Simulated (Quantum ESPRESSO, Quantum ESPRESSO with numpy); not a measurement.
## RbCl: band edges, effective masses and transport

Wanted: the gap, valleys, effective masses and constant-relaxation-time transport of RbCl.

Calculated with Quantum ESPRESSO 7.5; DFT LDA, scalar-relativistic, plane waves, PseudoDojo stringent norm-conserving pseudopotentials.

Most raw output is cut from this account.

## 1. The structure

Symmetry: Pm-3m, No. 221, cubic system. Conventional cell: a = 3.936 Å, b = 3.936 Å, c = 3.936 Å, α = 90.00°, β = 90.00°, γ = 90.00°. Rb has 8 Cl at 3.41 Å nearest. Nearest to Cl lie 8 Rb at 3.41 Å. Farther neighbours and most contacts between anions are not listed.

## 2. A first look on a coarse mesh

A coarse mesh with broad smearing shows cheaply whether there is a gap and how far the cell is from rest. The later settings follow from it.

The input, probe.in:

```
 &control
    calculation='scf',
    prefix='x',
    outdir='./tmp',
    pseudo_dir='./pseudo',
    tprnfor=.true.,
    tstress=.true.,
    verbosity='high',
 /
 &system
    ibrav=0,
    nat=2,
    ntyp=2,
    ecutwfc=56.0,
    occupations='smearing',
    smearing='gaussian',
    degauss=0.01,
 /
 &electrons
    conv_thr=1.0d-07,
    mixing_beta=0.7,
    electron_maxstep=100,
 /
ATOMIC_SPECIES
 Rb     85.4678  Rb.upf
 Cl     35.4500  Cl.upf
CELL_PARAMETERS angstrom
     3.935971000    0.000000000    0.000000000
     0.000000000    3.935971000    0.000000000
     0.000000000    0.000000000    3.935971000
ATOMIC_POSITIONS crystal
 Rb     0.000000000   0.000000000   0.000000000
 Cl     0.500000000   0.500000000   0.500000000
K_POINTS automatic
 4 4 4 0 0 0
```

Command:

```bash
$ OMP_NUM_THREADS=1 mpirun -n 4 pw.x -nk 4 -in probe.in > probe.out
```

It took 1.7 s on 4 MPI ranks of Arm Neoverse V2, shared host; peak memory 0.08 GiB; 6.6 s of CPU time.

A gap read on the k-mesh alone can miss the band edges.

This step gave:

```yaml
free_energy: -1187.7881 eV
energy_per_atom: -593.8941 eV
volume_per_atom: 30.49 Å³
pressure: -2.349 GPa
gap_on_the_ground_state_mesh: 4.522 eV
```

The cell starts stretched (-2.3 GPa), and the mesh shows a gap of 4.52 eV.

## 3. Relaxation

Gaps and masses hang on the geometry, which is therefore relaxed at this level first.

The input, relax.in:

```
 &control
    calculation='vc-relax',
    prefix='x',
    outdir='./tmp',
    pseudo_dir='./pseudo',
    tprnfor=.true.,
    tstress=.true.,
    forc_conv_thr=2.0d-05,
    etot_conv_thr=1.0d-07,
    nstep=40,
 /
 &system
    ibrav=0,
    nat=2,
    ntyp=2,
    ecutwfc=56.0,
    occupations='fixed',
    nbnd=10,
 /
 &electrons
    conv_thr=1.0d-11,
    mixing_beta=0.7,
    electron_maxstep=100,
 /
 &ions
 /
 &cell
    press_conv_thr=0.1,
 /
ATOMIC_SPECIES
 Rb     85.4678  Rb.upf
 Cl     35.4500  Cl.upf
CELL_PARAMETERS angstrom
     3.935971000    0.000000000    0.000000000
     0.000000000    3.935971000    0.000000000
     0.000000000    0.000000000    3.935971000
ATOMIC_POSITIONS crystal
 Rb     0.000000000   0.000000000   0.000000000
 Cl     0.500000000   0.500000000   0.500000000
K_POINTS automatic
 6 6 6 0 0 0
```

Command:

```bash
$ OMP_NUM_THREADS=1 mpirun -n 4 pw.x -nk 4 -in relax.in > relax.out
```

It took 14 s on 4 MPI ranks; peak memory 0.08 GiB.

Relaxation path:

| step | energy less that of the first step (eV) | largest force (eV/Å) | volume (Å³) |
| --- | --- | --- | --- |
| 1 | 0.0000 | 0.0000 | 60.98 |
| 2 | -0.0104 | 0.0000 | 60.24 |
| 3 | -0.0242 | 0.0000 | 59.16 |
| 4 | -0.0407 | 0.0000 | 57.55 |
| 5 | -0.0546 | 0.0000 | 55.20 |
| 6 | -0.0561 | 0.0000 | 54.09 |
| 7 | -0.0561 | 0.0000 | 54.22 |
| 8 | -0.0561 | 0.0000 | 54.22 |
| 9 | -0.0553 | 0.0000 | 54.22 |

| conventional cell, symmetrised | before | after | change |
| --- | --- | --- | --- |
| a (Å) | 3.936 | 3.785 | -3.8 % |
| b (Å) | 3.936 | 3.785 | -3.8 % |
| c (Å) | 3.936 | 3.785 | -3.8 % |
| volume (Å³/atom) | 30.49 | 27.11 | -11.1 % |

Final coordinates:

```
Rb Cl
1.0
     3.78486    0.00000    0.00000
     0.00000    3.78486    0.00000
     0.00000    0.00000    3.78486
Rb Cl
1 1
Direct
  0.00000 0.00000 0.00000
  0.50000 0.50000 0.50000
```

Numbers from this step:

```yaml
free_energy: -1187.8449 eV
energy_per_atom: -593.9225 eV
volume_per_atom: 27.11 Å³
pressure: -0.019 GPa
gap_on_the_ground_state_mesh: 5.101 eV
```

The cell shrank by 11.1 % in volume.

## 4. Ground state

The self-consistent density of the unstrained cell, on which its band runs build.

The input, scf.in:

```
 &control
    calculation='scf',
    prefix='x',
    outdir='./tmp',
    pseudo_dir='./pseudo',
    tprnfor=.true.,
    tstress=.true.,
 /
 &system
    ibrav=0,
    nat=2,
    ntyp=2,
    ecutwfc=56.0,
    occupations='fixed',
    nbnd=10,
 /
 &electrons
    conv_thr=1.0d-12,
    mixing_beta=0.7,
    electron_maxstep=100,
 /
ATOMIC_SPECIES
 Rb     85.4678  Rb.upf
 Cl     35.4500  Cl.upf
CELL_PARAMETERS angstrom
     3.784861856    0.000000000    0.000000000
     0.000000000    3.784861856    0.000000000
     0.000000000    0.000000000    3.784861856
ATOMIC_POSITIONS crystal
 Rb     0.000000000   0.000000000   0.000000000
 Cl     0.500000000   0.500000000   0.500000000
K_POINTS automatic
 6 6 6 0 0 0
```

Command:

```bash
$ OMP_NUM_THREADS=1 mpirun -n 4 pw.x -nk 4 -in scf.in > scf.out
```

Wall time 2.6 s (4 MPI ranks); peak memory 0.08 GiB.

At this level the gap is 5.10 eV on the k-mesh of the self-consistent run, which can miss the band edges.

## 5. Band mesh and path

Transport needs the bands over the whole zone. They are solved at fixed density on 18×18×18 points, with empty bands.

The input, nscf.in:

```
 &control
  verbosity = 'high'
    calculation='nscf',
    prefix='x',
    outdir='./tmp',
    pseudo_dir='./pseudo',
 /
 &system
  nbnd = 16
    ibrav=0,
    nat=2,
    ntyp=2,
    ecutwfc=56.0,
    occupations='fixed',
 /
 &electrons
  diago_full_acc = .true.
  diago_thr_init = 1.0d-9
    conv_thr=1.0d-12,
    mixing_beta=0.7,
    electron_maxstep=100,
 /
ATOMIC_SPECIES
 Rb     85.4678  Rb.upf
 Cl     35.4500  Cl.upf
CELL_PARAMETERS angstrom
     3.784861856    0.000000000    0.000000000
     0.000000000    3.784861856    0.000000000
     0.000000000    0.000000000    3.784861856
ATOMIC_POSITIONS crystal
 Rb     0.000000000   0.000000000   0.000000000
 Cl     0.500000000   0.500000000   0.500000000
K_POINTS automatic
 18 18 18 0 0 0
```

Command:

```bash
$ OMP_NUM_THREADS=1 mpirun -n 4 pw.x -nk 4 -in nscf.in > nscf.out
```

Run time: 20 s. Hardware: 4 MPI ranks; peak memory 0.08 GiB; 81 s of CPU time.

Numbers from this step:

* gap on the band mesh: 5.101 eV

## 6. Bands along a path

The levels are followed along a path through the zone.

A path through the symmetry points, for the eye.

bands.in, as its differences from nscf.in of step 5:

```diff
@@ -2,3 +2,3 @@
   verbosity = 'high'
-    calculation='nscf',
+    calculation='bands',
     prefix='x',
@@ -32,3 +32,12 @@
  Cl     0.500000000   0.500000000   0.500000000
-K_POINTS automatic
- 18 18 18 0 0 0
+K_POINTS crystal
+ 50
+   0.000000000  0.000000000  0.000000000 1
+   0.000000000  0.062500000  0.000000000 1
+   0.000000000  0.125000000  0.000000000 1
+   0.000000000  0.187500000  0.000000000 1
+   0.000000000  0.250000000  0.000000000 1
+   0.000000000  0.312500000  0.000000000 1
+   0.000000000  0.375000000  0.000000000 1
+   0.000000000  0.437500000  0.000000000 1
+      [... 42 more points cut here ...]
```

Command:

```bash
$ OMP_NUM_THREADS=1 mpirun -n 4 pw.x -nk 4 -in bands.in > bands.out
```

Elapsed: 5.3 s, on 4 MPI ranks; peak memory 0.08 GiB; 21 s of CPU time.

The electronic bands at the labelled points (eV, zero at the Fermi or highest occupied level of the dense run; v1 is the highest filled band, c1 the lowest empty one):

| point | v3 | v2 | v1 | c1 | c2 | c3 | c4 |
| --- | --- | --- | --- | --- | --- | --- | --- |
| Γ | -0.07 | -0.07 | -0.07 | 5.10 | 5.80 | 5.80 | 11.21 |
| halfway | -1.10 | -0.17 | -0.17 | 6.35 | 6.59 | 7.31 | 10.93 |
| X | -1.89 | -0.27 | -0.27 | 7.36 | 8.52 | 8.71 | 9.51 |
| halfway | -1.40 | -0.64 | -0.14 | 6.84 | 7.61 | 9.42 | 9.68 |
| M | -0.93 | -0.93 | 0.00 | 5.94 | 6.79 | 8.76 | 8.76 |
| halfway | -1.12 | -0.59 | -0.15 | 6.83 | 7.17 | 8.32 | 9.72 |
| Γ | -0.07 | -0.07 | -0.07 | 5.10 | 5.80 | 5.80 | 11.21 |
| halfway | -0.82 | -0.78 | -0.78 | 8.14 | 8.36 | 8.36 | 8.94 |
| R | -1.57 | -1.57 | -1.57 | 9.88 | 9.88 | 9.88 | 10.16 |
| halfway | -1.30 | -0.98 | -0.52 | 7.76 | 8.14 | 8.38 | 9.68 |
| X | -1.89 | -0.27 | -0.27 | 7.36 | 8.52 | 8.71 | 9.51 |
| jump to R | -1.57 | -1.57 | -1.57 | 9.88 | 9.88 | 9.88 | 10.16 |
| halfway | -1.25 | -1.25 | -0.88 | 7.52 | 8.46 | 9.00 | 9.00 |
| M | -0.93 | -0.93 | 0.00 | 5.94 | 6.79 | 8.76 | 8.76 |

The path shows an indirect gap of 5.10 eV (valence top at M, conduction bottom at Γ). The least direct gap is 5.17 eV.

## 7. Curvature at the band edges

Central differences along 13 directions give the curvature at each extremum. Two step lengths are used, which the caption names.

Edit bands.in of step 6 so:

```diff
@@ -33,11 +33,11 @@
 K_POINTS crystal
- 50
+ 212
    0.000000000  0.000000000  0.000000000 1
-   0.000000000  0.062500000  0.000000000 1
-   0.000000000  0.125000000  0.000000000 1
-   0.000000000  0.187500000  0.000000000 1
-   0.000000000  0.250000000  0.000000000 1
-   0.000000000  0.312500000  0.000000000 1
-   0.000000000  0.375000000  0.000000000 1
-   0.000000000  0.437500000  0.000000000 1
-      [... 42 more points cut here ...]
+   0.004819036  0.000000000  0.000000000 1
+   0.000000000  0.004819036  0.000000000 1
+   0.000000000  0.000000000  0.004819036 1
+   0.003407573  0.003407573  0.000000000 1
+   0.003407573 -0.003407573  0.000000000 1
+   0.003407573  0.000000000  0.003407573 1
+   0.003407573  0.000000000 -0.003407573 1
+      [... 204 more points cut here ...]
```

Wall time 16 s (4 MPI ranks); peak memory 0.08 GiB.

This step gave:

```
gap                             : 5.101 eV
least direct gap at the extrema : 5.174 eV
```

Principal masses from central differences at 0.008 and 0.03 1/Å; none where several bands meet, where no mass tensor could be fitted or where the gap at the point is too small for a parabola; 0.04 and 0.08 1/Å away from Γ, extrapolated to zero step, since the plane-wave count jumps with k. Band extrema:

| band | point | k1 | k2 | k3 | valleys in the zone | degeneracy | E - E_VBM (eV) | direct gap there (eV) | m1 (m_e) | m2 (m_e) | m3 (m_e) | DOS mass of one valley (m_e) | conductivity mass (m_e) | non-parabolicity (1/eV) |
| --- | --- | --- | --- | --- | --- | --- | --- | --- | --- | --- | --- | --- | --- | --- |
| conduction | Γ | 0 | 0 | 0 | 1 | 1 | 5.101 | 5.174 | 0.336 | 0.336 | 0.336 | 0.336 | 0.336 | - |
| conduction | M | 0 | -0.5 | -0.5 | 3 | 1 | 5.944 | 5.944 | 0.378 | 0.603 | 0.603 | 0.516 | 0.503 | - |
| valence | M | 0 | -0.5 | -0.5 | 3 | 1 | 0 | 5.944 | 0.515 | 3.67 | 3.67 | 1.91 | 1.21 | - |
| valence | Γ | 0 | 0 | 0 | 1 | 3 | -0.0728 | 5.174 | - | - | - | - | - | - |

Cartesian directions of the cell. Directional masses, by row:

| band | point | branch from the edge | offset from the edge (eV) | m along 100 (m_e) | m along 010 (m_e) | m along 001 (m_e) | m along 110 (m_e) | m along 101 (m_e) | m along 011 (m_e) | m along 111 (m_e) |
| --- | --- | --- | --- | --- | --- | --- | --- | --- | --- | --- |
| conduction | Γ | 1 | 0 | 0.336 | 0.336 | 0.336 | 0.336 | 0.336 | 0.336 | 0.336 |
| conduction | M | 1 | 0 | 0.378 | 0.603 | 0.603 | 0.465 | 0.465 | 0.603 | 0.503 |
| valence | M | 1 | 0 | 0.515 | 3.67 | 3.67 | 0.903 | 0.903 | 3.66 | 1.21 |
| valence | Γ | 1 | 0 | 5.66 | 5.66 | 5.66 | 5.67 | 5.67 | 5.67 | 2.07 |
| valence | Γ | 2 | 0 | 5.66 | 5.66 | 5.66 | 1.58 | 1.58 | 1.58 | 2.07 |
| valence | Γ | 3 | 0 | 0.42 | 0.42 | 0.42 | 0.52 | 0.52 | 0.52 | 0.565 |

Band alignment, in eV, zero at the valence-band maximum:

|  | energy (eV) |
| --- | --- |
| conduction Γ | 5.10 |
| conduction M | 5.94 |
| valence M | 0.00 |
| valence Γ | -0.07 |
| valence Γ | -0.07 |
| valence Γ | -0.07 |

The refined gap is 5.101 eV, within a few meV of the value on the ground-state mesh.

## 8. Transport from the interpolated bands

Boltzmann transport with one relaxation time: doping only moves the chemical potential, and τ drops out of the Seebeck and Hall coefficients.

This step: DFT LDA, scalar-relativistic, plane waves, PseudoDojo stringent norm-conserving pseudopotentials (Quantum ESPRESSO with numpy post-processing).

This step gave:

* hole density-of-states mass at 300 K: 4.81 m_e, all valleys
* electron density-of-states mass at 300 K: 0.341 m_e, all valleys; rough where light
* gap used: 5.101 eV

Rigid bands, constant relaxation time; rows that the mesh does not resolve are left out; x, y and z agree. Transport, by row, the first 40 of 48 rows:

| T (K) | doping (cm^-3, + holes) | mu - E_VBM (eV) | S x (uV/K) | sigma/tau x (1/(Ω m s)) | kappa_e/tau x (W/(m K s)) | S² sigma/tau x (W/(m K² s)) | R_H, B along z (cm³/C) | Lorenz number (1e-8 V²/K²) | conductivity mass (m_e) | minority/majority carriers | mean S with tau ~ 1/DOS (uV/K) |
| --- | --- | --- | --- | --- | --- | --- | --- | --- | --- | --- | --- |
| 300 | -1.00e21 | 5.904 | -25.9 | 5.66e19 | 4.31e14 | 3.80e10 | -0.00621 | 2.53 | 0.497 | 1.80e-100 | 18.6 |
| 300 | -3.00e20 | 5.541 | -24.1 | 2.07e19 | 1.50e14 | 1.20e10 | -0.0208 | 2.41 | 0.408 | 7.20e-94 | -11.1 |
| 300 | -1.00e20 | 5.321 | -47.8 | 7.62e18 | 5.33e13 | 1.74e10 | -0.0624 | 2.33 | 0.37 | 1.10e-89 | -29.3 |
| 300 | -3.00e19 | 5.197 | -99.4 | 2.38e18 | 1.54e13 | 2.35e10 | -0.208 | 2.15 | 0.355 | 4.40e-87 | -72.1 |
| 300 | -1.00e19 | 5.136 | -170.4 | 8.07e17 | 4.79e12 | 2.34e10 | -0.623 | 1.98 | 0.349 | 1.40e-85 | -135.8 |
| 300 | -3.00e18 | 5.093 | -264.5 | 2.43e17 | 1.38e12 | 1.70e10 | -2.08 | 1.89 | 0.347 | 2.40e-84 | -223.3 |
| 300 | -1.00e18 | 5.061 | -356.2 | 8.13e16 | 4.53e11 | 1.03e10 | -6.23 | 1.86 | 0.347 | 2.50e-83 | -312.6 |
| 300 | -1.00e17 | 5 | -553.3 | 8.13e15 | 4.50e10 | 2.49e9 | -62.3 | 1.84 | 0.347 | 2.60e-81 | -508.5 |
| 300 | 1.00e17 | 0.2038 | 912.6 | 1.86e15 | 1.26e10 | 1.55e9 | 32.7 | 2.26 | 1.51 | 2.70e-81 | 821.5 |
| 300 | 1.00e18 | 0.1442 | 714.2 | 1.86e16 | 1.26e11 | 9.49e9 | 3.27 | 2.26 | 1.52 | 2.70e-83 | 623.1 |
| 300 | 3.00e18 | 0.1158 | 619.7 | 5.58e16 | 3.77e11 | 2.14e10 | 1.09 | 2.26 | 1.52 | 3.00e-84 | 528.5 |
| 300 | 1.00e19 | 0.0844 | 516.3 | 1.86e17 | 1.26e12 | 4.95e10 | 0.327 | 2.26 | 1.52 | 2.60e-85 | 425.1 |
| 300 | 3.00e19 | 0.0555 | 422.9 | 5.55e17 | 3.77e12 | 9.93e10 | 0.109 | 2.26 | 1.52 | 2.90e-86 | 331.4 |
| 300 | 1.00e20 | 0.0225 | 323.3 | 1.83e18 | 1.25e13 | 1.91e11 | 0.0325 | 2.28 | 1.54 | 2.40e-87 | 230.9 |
| 300 | 3.00e20 | -0.0108 | 239.5 | 5.33e18 | 3.70e13 | 3.06e11 | 0.0107 | 2.31 | 1.59 | 2.20e-88 | 144.5 |
| 300 | 1.00e21 | -0.055 | 165.5 | 1.64e19 | 1.14e14 | 4.48e11 | 0.00311 | 2.32 | 1.72 | 1.20e-89 | 65.6 |
| 600 | -1.00e21 | 5.885 | -51.7 | 5.64e19 | 9.22e14 | 1.51e11 | -0.00626 | 2.73 | 0.5 | 4.50e-50 | 33.5 |
| 600 | -3.00e20 | 5.535 | -48.2 | 2.06e19 | 2.92e14 | 4.76e10 | -0.0208 | 2.37 | 0.411 | 1.30e-46 | -20.9 |
| 600 | -1.00e20 | 5.311 | -91.4 | 7.50e18 | 9.73e13 | 6.27e10 | -0.0625 | 2.16 | 0.375 | 3.00e-44 | -58.5 |
| 600 | -3.00e19 | 5.174 | -167.2 | 2.34e18 | 2.77e13 | 6.53e10 | -0.208 | 1.97 | 0.362 | 1.40e-42 | -128.2 |
| 600 | -1.00e19 | 5.094 | -251.9 | 7.88e17 | 8.91e12 | 5.00e10 | -0.624 | 1.88 | 0.358 | 2.00e-41 | -209.7 |
| 600 | -3.00e18 | 5.024 | -351.9 | 2.37e17 | 2.63e12 | 2.94e10 | -2.08 | 1.85 | 0.356 | 2.60e-40 | -307.9 |
| 600 | -1.00e18 | 4.964 | -445.5 | 7.92e16 | 8.73e11 | 1.57e10 | -6.24 | 1.84 | 0.356 | 2.40e-39 | -400.9 |
| 600 | -1.00e17 | 4.844 | -643.4 | 7.93e15 | 8.71e10 | 3.28e9 | -62.4 | 1.83 | 0.355 | 2.50e-37 | -598.5 |
| 600 | 1.00e17 | 0.4864 | 1045 | 1.37e15 | 1.41e10 | 1.50e9 | 30.1 | 1.72 | 2.06 | 2.50e-37 | 944.4 |
| 600 | 1.00e18 | 0.3673 | 846.4 | 1.37e16 | 1.41e11 | 9.81e9 | 3.01 | 1.72 | 2.06 | 2.50e-39 | 746 |
| 600 | 3.00e18 | 0.3105 | 751.7 | 4.11e16 | 4.24e11 | 2.32e10 | 1 | 1.72 | 2.06 | 2.80e-40 | 651.3 |
| 600 | 1.00e19 | 0.2482 | 648.1 | 1.37e17 | 1.41e12 | 5.75e10 | 0.301 | 1.72 | 2.06 | 2.50e-41 | 547.7 |
| 600 | 3.00e19 | 0.1912 | 553.6 | 4.10e17 | 4.23e12 | 1.26e11 | 0.1 | 1.72 | 2.06 | 2.80e-42 | 453.4 |
| 600 | 1.00e20 | 0.1283 | 450.8 | 1.36e18 | 1.40e13 | 2.77e11 | 0.0299 | 1.71 | 2.07 | 2.50e-43 | 351 |
| 600 | 3.00e20 | 0.0697 | 358.6 | 4.04e18 | 4.13e13 | 5.19e11 | 0.00987 | 1.7 | 2.09 | 2.60e-44 | 260.1 |
| 600 | 1.00e21 | 0.0017 | 262 | 1.30e19 | 1.30e14 | 8.89e11 | 0.00286 | 1.67 | 2.18 | 2.10e-45 | 168.9 |
| 900 | -1.00e21 | 5.859 | -76 | 5.60e19 | 1.43e15 | 3.23e11 | -0.00628 | 2.84 | 0.503 | 4.40e-33 | 30.5 |
| 900 | -3.00e20 | 5.522 | -75.6 | 2.02e19 | 4.48e14 | 1.16e11 | -0.0209 | 2.46 | 0.418 | 1.10e-30 | -30.1 |
| 900 | -1.00e20 | 5.292 | -128.8 | 7.35e18 | 1.39e14 | 1.22e11 | -0.0626 | 2.11 | 0.384 | 6.60e-29 | -85.6 |
| 900 | -3.00e19 | 5.137 | -214.4 | 2.28e18 | 3.97e13 | 1.05e11 | -0.209 | 1.94 | 0.371 | 1.60e-27 | -168.4 |
| 900 | -1.00e19 | 5.033 | -303.2 | 7.68e17 | 1.30e13 | 7.06e10 | -0.625 | 1.88 | 0.367 | 1.90e-26 | -255.7 |
| 900 | -3.00e18 | 4.933 | -404.8 | 2.31e17 | 3.86e12 | 3.79e10 | -2.08 | 1.85 | 0.366 | 2.30e-25 | -356.7 |
| 900 | -1.00e18 | 4.846 | -498.9 | 7.71e16 | 1.28e12 | 1.92e10 | -6.25 | 1.85 | 0.365 | 2.10e-24 | -450.5 |
| 900 | -1.00e17 | 4.667 | -697 | 7.72e15 | 1.28e11 | 3.75e9 | -62.5 | 1.85 | 0.365 | 2.10e-22 | -648.5 |

Mean of the diagonal. Seebeck coefficient against p-type doping:

| p-type doping (cm^-3) | 300 K (μV/K) | 600 K (μV/K) | 900 K (μV/K) |
| --- | --- | --- | --- |
| 1.0e17 | 913 | 1045 | 1098 |
| 1.0e18 | 714 | 846 | 900 |
| 3.0e18 | 620 | 752 | 805 |
| 1.0e19 | 516 | 648 | 701 |
| 3.0e19 | 423 | 554 | 607 |
| 1.0e20 | 323 | 451 | 503 |
| 3.0e20 | 240 | 359 | 409 |
| 1.0e21 | 166 | 262 | 308 |

The density of states has structure finer than the step of the table below, so its rows give means over 0.25 eV, whole bins alone (the curve runs from -1.5 to 6.58 eV). Peaks (eV: height): -1.140: 5.93, -0.220: 8.10.

The density of states by energy, zero at the valence-band maximum; means over each step:

| energy (eV) | density of states (states/eV/cell) |
| --- | --- |
| -1.25 | 4.73 |
| -1.00 | 3.78 |
| -0.75 | 3.25 |
| -0.50 | 3.42 |
| -0.25 | 5.95 |
| 0.00 | 0.784 |
| 0.25 | 0 |
| 0.50 | 0 |
| 0.75 | 0 |
| 1.00 | 0 |
| 1.25 | 0 |
| 1.50 | 0 |
| 1.75 | 0 |
| 2.00 | 0 |
| 2.25 | 0 |
| 2.50 | 0 |
| 2.75 | 0 |
| 3.00 | 0 |
| 3.25 | 0 |
| 3.50 | 0 |
| 3.75 | 0 |
| 4.00 | 0 |
| 4.25 | 0 |
| 4.50 | 0 |
| 4.75 | 0 |
| 5.00 | 0.00114 |
| 5.25 | 0.0285 |
| 5.50 | 0.0569 |
| 5.75 | 0.102 |
| 6.00 | 0.380 |
| 6.25 | 0.693 |

Settings: bands on 18×18×18 points, 1452 star functions (5 a point), sums on 105×105×105; no shift of the gap.

The thermal density-of-states mass of electrons, 0.34 mₑ, agrees with 0.34 mₑ from the curvature and the valley count.

## 9. Outcome

```yaml
gap: 5.101 eV, indirect
valence_band_maximum: M
conduction_band_minimum: Γ
electron_masses_m: 0.336, 0.336, 0.336
hole_masses_m: 0.515, 3.67, 3.67
hole_valleys: 3
seebeck_coefficient_at_300_k_n_type_1e19_cm_minus3_x_y_z: -170, -170, -170 µV/K
seebeck_coefficient_at_300_k_p_type_1e19_cm_minus3_x_y_z: 516, 516, 516 µV/K
```

What this shows: RbCl has an indirect gap of 5.10 eV at this level, from M to Γ, with conductivity masses of 0.34 mₑ (from the curvature) for electrons and 1.2 mₑ for holes. The conduction valley is nearly isotropic. At 1e20 cm⁻³ and 300 K the power factor over τ is larger for holes, by a factor of 11; equal relaxation times are assumed, which favours heavy bands. Between 1e17 and 1e18 cm⁻³ the Seebeck coefficient of holes falls by 198 µV/K, the (k/e) ln 10 = 198 µV/K a decade of a non-degenerate gas. At 300 K and 1e18 cm⁻³ the holes give a Lorenz number of 2.26e-8 V²/K², against 1.86e-8 for one parabolic band: non-parabolic or further bands raise it, and so does an edge that the interpolation resolves poorly, so the value is rough. Holes in wide-gap halides tend to trap themselves and hop, and such crystals are hard to dope, so the p-type rows are formal. Semilocal functionals usually give gaps that are too small, and light masses that are too light along with them. Spin–orbit coupling is left out, which can shift and split bands of the heavier elements.

[Launcher and loader lines and one remark on files are left out of these logs.]

[Logs are printed without paths, hosts, clocks, repeated set-up lines and the standing remarks that a program may print on its own settings, such as how far it seeks lower states.]

[Hosts, paths, dates, database ids (printed as entryN), source tags and the programs' standing remarks are cut or masked in the printed files.]
